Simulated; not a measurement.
# V_F-H (0) in a 72-atom cell of MgF2 (P4_2/mnm), part 2 of 2

Wanted: the geometry of V_F-H at charge 0 in MgF2 (P4_2/mnm), and the states that it brings. We take a cell of 72 host atoms with 1 F taken out and 1 H put in.

Plane-wave PAW DFT, PBEsol; relaxation and single points of a defect supercell.

So far. Step 2 (Relaxing the atoms, PBEsol): Neighbours of the added atoms: H72: Mg25 1.98, Mg67 1.98, Mg61 1.98 Å.

### 3. Single point on the relaxed structure

Level of this step: plane-wave PAW DFT, PBEsol; single point of a neutral defect supercell on the structure relaxed with PBEsol; PAW set soft_1.

The relaxed structure is kept and the sampling changed to a 2×2×2 shifted mesh. This run also reports how far each state near the gap is spread.

The sampling is now a 2×2×2 shifted mesh.

q0.point/input.yaml

```yaml
crystal:
  checkpoint: "../q0.relax.run"
  host: checkpoint
basis:
  ecutwfc: 420
  xc_grid: 2
hamiltonian:
  xc: pbesol
  pseudopotentials: { kind: paw, paw: { folder: soft_1 }, xc_functional: pbe }
kpoints:
  mp_grid: { grid: [2, 2, 2], shift: [0.5, 0.5, 0.5] }
scf:
  occupations: { method: fermi_dirac, width: 0.01 }
  max_iter: 60
output:
  forces: true
  eigenvalues: true
  charged_corrections:
    epsilon: [2.03, 2.03, 2.06]
    static_epsilon: [5.73, 5.73, 4.84]
    defect_position: [0.401731, 0.598269, 0.5]
  eigenstates: { localisation: true }
  populations: true
  band_densities: [{ bands: [v1, v1] }, { bands: [c1, c1] }]
  write_density: true
  write_potential: true
  volumetric_format: npy
  elf: true
checkpoint:
  read: "../q0.relax.run"
  write: "../q0.point.run"
  compress: false
  write_wavefunctions: false
  write_every: 100000
```

On the command line:

```bash
dft run input.yaml --threads 4 --pin off --max-ram 7536MiB --backend cpu --events-out ev --progress --plain --runs-dir out
```

Numbers of over 12 decimals in the logs are rounded to 6 here.

The program printed:

```text
[...]
crystal.checkpoint: the structure is that of <dir>, a `relax` run, at its step 4: its result, under pbesol at a charge of 0 e; 72 atoms read, 0 with a starting moment; crystal.structure_sha256 for this input is
[...]
Crystal: 72 atoms, lattice volume = 791.292 Å³
Basis set: ecut = 420 eV, 15483 PW (Γ), exchange–correlation on 128×128×128 points (8 copies of the dense FFT grid, shifted against one another)
Bands: 357, of which v1, the nominal top of the filled ones, is band 285 counted from 1 (284 counted from 0)
Symmetry: 1 space group operations
[...]
k-points: 4 of 8 (time reversal used)
[...]
Stability of the state it starts from, as read at its close in the unpolarized treatment: not read negative (Ritz values of 1 − χ₀K, real part plus size of imaginary part, from 0.99 to 1.2, by its mixing steps under no symmetry)
[...]
iter 1 solved again at ethr=2.93e-8 eV; its pass at ethr=3.10e-3 eV (dr2=1.67e-4 eV) is discarded
[...]
SCF iter   3: F=-83643.655311 eV  HF=-83643.655311 eV  |F-HF|=4.43e-8  |Δ(HF+E_count)|=   4.90e-7  Δρ=2.91e-6  dr2=2.12e-8  ethr=1.75e-11  ⟨swp⟩=11.0  Hψ=9024  notcnv=0
SCF 1 converged in 3 iterations: F = -83643.655311 eV  dr2 = 2.12e-8
[...]
SCF converged after 3 iterations
Free energy (F): -83643.655311 eV
[...]
Internal energy: -83643.655311 eV  (E = F + TS)
E sigma→0 (E₀):  -83643.655311 eV
Fermi energy:    6.672593 eV
[...]
--- Forces (eV/Å), atoms counted from 1 ---
  atom   1  Mg     0.00063298    -0.00195003    -0.00251137
  atom   2  Mg     0.00330171    -0.00320617    -0.00019658
  [... 22 atoms left out ...]
  atom  25  Mg     0.00040005     0.00192282    -0.00054178
  [... 1 atom left out ...]
  atom  27  F      0.00026227     0.00082146     0.00144980
  [... 4 atoms left out ...]
  atom  32  F     -0.00009290    -0.00018263    -0.00175918
  [... 1 atom left out ...]
  atom  34  F     -0.00103203    -0.00140781    -0.00170437
  [... 12 atoms left out ...]
  atom  47  F      0.00149618    -0.00079957     0.00013437
  [... 13 atoms left out ...]
  atom  61  Mg    -0.00040631     0.00133727    -0.00120484
  [... 2 atoms left out ...]
  atom  64  F      0.00004921    -0.00140579     0.00086450
  [... 2 atoms left out ...]
  atom  67  Mg    -0.00080723     0.00176871     0.00110715
  [... 2 atoms left out ...]
  atom  70  F     -0.00002407    -0.00129493    -0.00078277
  [... 1 atom left out ...]
  atom  72  H     -0.00013786    -0.00084321    -0.00010814
  max |Σ_I F_I| component: 1.41e-5 eV/Å
--- Band table (eV) ---
[...]
[... further k-points left out ...]
--- Löwdin populations: 72 sites ---
  site symbol       q [e]
     0     Mg      8.3441
     1     Mg      8.3442
  [... 22 atoms left out ...]
    24     Mg      8.3818
  [... 1 atom left out ...]
    26      F      7.7775
  [... 4 atoms left out ...]
    31      F      7.7775
  [... 1 atom left out ...]
    33      F      7.7776
  [... 12 atoms left out ...]
    46      F      7.7784
  [... 13 atoms left out ...]
    60     Mg      8.3800
  [... 2 atoms left out ...]
    63      F      7.7780
  [... 2 atoms left out ...]
    66     Mg      8.3800
  [... 2 atoms left out ...]
    69      F      7.7780
  [... 1 atom left out ...]
    71      H      1.6635
  spilling = 0.004324 (of n_electrons = 570.000000)
--- Band densities, each state counted as filled ---
  window                                       electrons  max residual (eV)  cut levels
  bands: [v1, v1]                               2.000000            7.3e-10           0
  bands: [c1, c1]                               2.000000             2.1e-4           0
```

Elapsed: 83 s, on 4 threads of Arm Neoverse V1, shared host; peak memory 4.8 GiB; 5.4 min of CPU time.

Reading the cycles: dr2 is the Hartree energy of the density residual (eV), the measure of convergence; HF is the Harris–Foulkes estimate of the energy, which meets the free energy F at convergence.

Under PBEsol at a 2×2×2 shifted mesh the largest force component on this structure is 0.00 eV/Å.

States next to the filling edge at the first k-point, on the run's own zero (eigenstates.tsv). The participation number counts the atoms that a state is spread over, of 72; bands count from 0.

| spin | band | energy (eV) | occupation | participation | largest share on | share |
| --- | --- | --- | --- | --- | --- | --- |
| both | 279 | 1.746 | 2.00 | 34.7 | F53 | 0.04 |
| both | 280 | 1.793 | 2.00 | 29.3 | F71 | 0.07 |
| both | 281 | 1.811 | 2.00 | 36.2 | F47 | 0.04 |
| both | 282 | 1.818 | 2.00 | 36.2 | F45 | 0.05 |
| both | 283 | 2.013 | 2.00 | 46.2 | F39 | 0.03 |
| both | 284 | 3.663 | 2.00 | 2.2 | H72 | 0.68 |
| both | 285 | 9.687 | 0.00 | 69.4 | F39 | 0.02 |
| both | 286 | 10.676 | 0.00 | 55.4 | Mg25 | 0.04 |
| both | 287 | 10.725 | 0.00 | 52.0 | H72 | 0.04 |
| both | 288 | 11.109 | 0.00 | 52.4 | F6 | 0.04 |
| both | 289 | 11.643 | 0.00 | 31.4 | H72 | 0.12 |

Under PBEsol at the first k-point of a 2×2×2 shifted mesh, the highest filled state is spread over 2 of 72 atoms, and the lowest empty one, 6.02 eV above it, is spread over 69 of 72 atoms.

Valence electrons by atom (Löwdin), nearest atoms first, with the excess over far atoms of the same element, which can also hold differences between inequivalent host sites (the log counts sites from 0):

| atom | distance from the centre (Å) | electrons | excess |
| --- | --- | --- | --- |
| H72 | 0.01 | 1.664 | - |
| Mg25 | 1.97 | 8.382 | 0.038 |
| Mg67 | 1.98 | 8.380 | 0.036 |
| Mg61 | 1.98 | 8.380 | 0.036 |
| F47 | 2.57 | 7.778 | 0.002 |
| F32 | 2.81 | 7.778 | 0.001 |
| F27 | 2.81 | 7.778 | 0.001 |
| F70 | 2.81 | 7.778 | 0.002 |

Smooth density of the highest filled band in the ab plane at fractional z = 0.500, through the centre, with atoms of Mg and F and H within 0.45 Å of it.

Ten steps, logarithmic in the rise over the least value, from '_' (0.0 Å⁻³) to '@' (1.4 Å⁻³), each cell a mean:
```
....................................................
....................................................
....................................................
....................................................
....................................................
............::....::::::............................
..............__----==----::........................
..............--==++**++==--::......................
............::--++##%%%%**==::......................
............::--++##@@@@**==::......................
............::--++**%%##**==::......................
..............::--==++++==--........................
................::------::..::--::..................
....................::::....==**--..................
............................--==++--................
..............................::--::................
....................................................
....................................................
....................................................
....................................................
....................................................
....................................................
....................................................
....................................................
```
Columns run along a (9.3 Å), rows up along b (9.3 Å). Atoms in or near the plane, at fractional coordinates: Mg at (0.25, 0.25), F at (0.40, 0.10), F at (0.10, 0.40), Mg at (0.25, 0.75), F at (0.10, 0.90), Mg at (0.75, 0.25), F at (0.90, 0.10), F at (0.60, 0.40), Mg at (0.75, 0.75), F at (0.90, 0.60), F at (0.60, 0.90), H at (0.40, 0.60).

Smooth density of the lowest empty band in the ab plane at fractional z = 0.500, through the centre, with atoms of Mg and F and H within 0.45 Å of it.

Ten steps, logarithmic in the rise over the least value, from '0' (0.03 × 1e-2 Å⁻³) to '9' (2.91 × 1e-2 Å⁻³), each cell a mean:
```
31330344444443143034554444
16983245444441598424555554
06983245544431488425555554
22541344544432033135555554
43223333444332212334455555
44444344333333334445445554
44554332233222344444444444
44554432345432234444431212
34444433468753234455415871
24444433479863333444306982
34444332357753333444314760
43323332234443212344432113
31320232223332012134444444
06861233333320268424555554
07982244443320499524555554
23651344444432265134555554
42223334454443212334455555
44454354454444444445545555
55555444343344455545444444
45555544311024455554432212
35555554257623455555525871
35555554179843455555417993
45555554146513454555414761
44334444310134322345432013
```
Columns run along a (9.3 Å), rows up along b (9.3 Å). Atoms in or near the plane, at fractional coordinates: Mg at (0.25, 0.25), F at (0.40, 0.10), F at (0.10, 0.40), Mg at (0.25, 0.75), F at (0.10, 0.90), Mg at (0.75, 0.25), F at (0.90, 0.10), F at (0.60, 0.40), Mg at (0.75, 0.75), F at (0.90, 0.60), F at (0.60, 0.90), H at (0.40, 0.60).

ELF in the ab plane at fractional z = 0.500, through the centre, with atoms of Mg and F and H within 0.45 Å of it. It is the smooth field of the valence electrons, not physical close to the nuclei.

Values in units of 1e-1, 13 rows by 16 columns, each cell a mean:
```
 5.3  7.3  7.5  3.5  0.2  0.5  1.0  1.0  5.4  7.3  7.5  3.6  0.2  0.5  1.0  0.9
 6.9  6.9  7.6  3.6  0.3  0.2  0.2  1.2  6.7  7.0  7.6  3.5  0.3  0.2  0.2  1.0
 2.7  5.1  3.2  2.0  2.4  0.8  0.2  0.3  2.5  4.8  3.1  2.1  2.4  0.8  0.2  0.2
 0.3  0.2  0.3  2.5  2.5  1.6  4.0  3.5  0.5  0.2  0.4  2.5  2.4  1.6  3.2  2.3
 2.4  0.2  0.2  0.4  1.4  7.0  9.9  9.6  3.5  0.2  0.2  0.4  1.3  6.3  7.3  7.4
 2.3  0.4  0.3  0.2  3.1  9.6 10.0  9.4  3.5  0.5  0.3  0.1  2.1  7.3  6.9  7.3
 2.7  5.9  5.3  1.6  0.5  3.8  5.9  3.3  3.1  5.9  5.3  1.7  0.4  2.6  4.3  2.4
 7.0  6.5  7.7  4.3  0.3  0.2  0.3  1.4  6.8  6.5  7.6  4.4  0.2  0.2  0.2  1.2
 5.4  7.4  6.3  1.9  1.2  0.3  0.2  0.7  5.3  7.4  6.2  1.9  1.2  0.3  0.2  0.6
 0.6  1.6  0.9  2.6  2.4  1.2  0.6  0.4  0.6  1.5  0.9  2.6  2.3  1.2  0.6  0.4
 1.1  0.1  0.2  1.5  1.9  3.5  6.7  5.5  1.2  0.1  0.2  1.5  1.9  3.4  6.7  5.5
 3.0  0.2  0.2  0.2  2.1  7.5  6.4  7.6  3.1  0.2  0.2  0.2  2.1  7.6  6.4  7.7
 1.4  2.3  1.9  0.4  1.2  5.8  7.2  5.4  1.5  2.4  2.0  0.4  1.1  5.8  7.2  5.5
```
Columns run along a (9.3 Å), rows up along b (9.3 Å). Atoms in or near the plane, at fractional coordinates: Mg at (0.25, 0.25), F at (0.40, 0.10), F at (0.10, 0.40), Mg at (0.25, 0.75), F at (0.10, 0.90), Mg at (0.75, 0.25), F at (0.90, 0.10), F at (0.60, 0.40), Mg at (0.75, 0.75), F at (0.90, 0.60), F at (0.60, 0.90), H at (0.40, 0.60).

### 4. Summary of results

| Property | Result |
| --- | --- |
| charge | 0 |
| total moment | none, the run has no spin polarisation |
| energy gained in the first finished relaxation of this state as set up | 0.98 eV, from the start as set up |
| largest displacement from the places given at the start | 0.29 Å |
| atoms nearest to the centre | H 0.01, Mg 1.97, Mg 1.98, Mg 1.98, F 2.57, F 2.81, F 2.81, F 2.81, F 2.82, F 2.82, F 2.82, F 2.82, F 2.82 Å |
| highest filled state at the first k-point | spread over 2 of 72 atoms |
| lowest empty state at the first k-point | 6.02 eV above it, spread over 69 of 72 atoms |

What this shows: At charge 0 the cell relaxes by 0.98 eV from its start (a figure that depends in part on that start) in its first finished relaxation; after the last one (PBEsol) atoms stand up to 0.29 Å from the places given at the start; at the first k-point the highest filled state is spread over 2 of 72 atoms and the lowest empty one lies 6.02 eV above it. place-levels (PBEsol) holds charge 0 at 0 μB (lowest) and 2 μB (4.71 eV over the lowest), and puts (+1/0) at 1.39 eV above the valence top, with a gap of 6.89 eV. The energy fell by 0.978 eV from the randomly displaced start; against the sites as typed, H72 ends farthest off, by 0.29 Å, once the mean shift is taken out. What this leaves open: PBEsol makes the gap too small and tends to spread out bound carriers.

[Logs are printed without paths, hosts, clocks, repeated set-up lines and the standing remarks that a program may print on its own settings, such as how far it seeks lower states.]

[Hosts, paths, dates, database ids (printed as entryN), source tags and the programs' standing remarks are cut or masked in the printed files.]

[A defect's name tells the site on which it was built; relaxed atoms can leave that site.]

[For some hosts the program warned that the k-mesh of the response run may be too coarse for force constants and the static dielectric constant; such warnings are not shown here.]
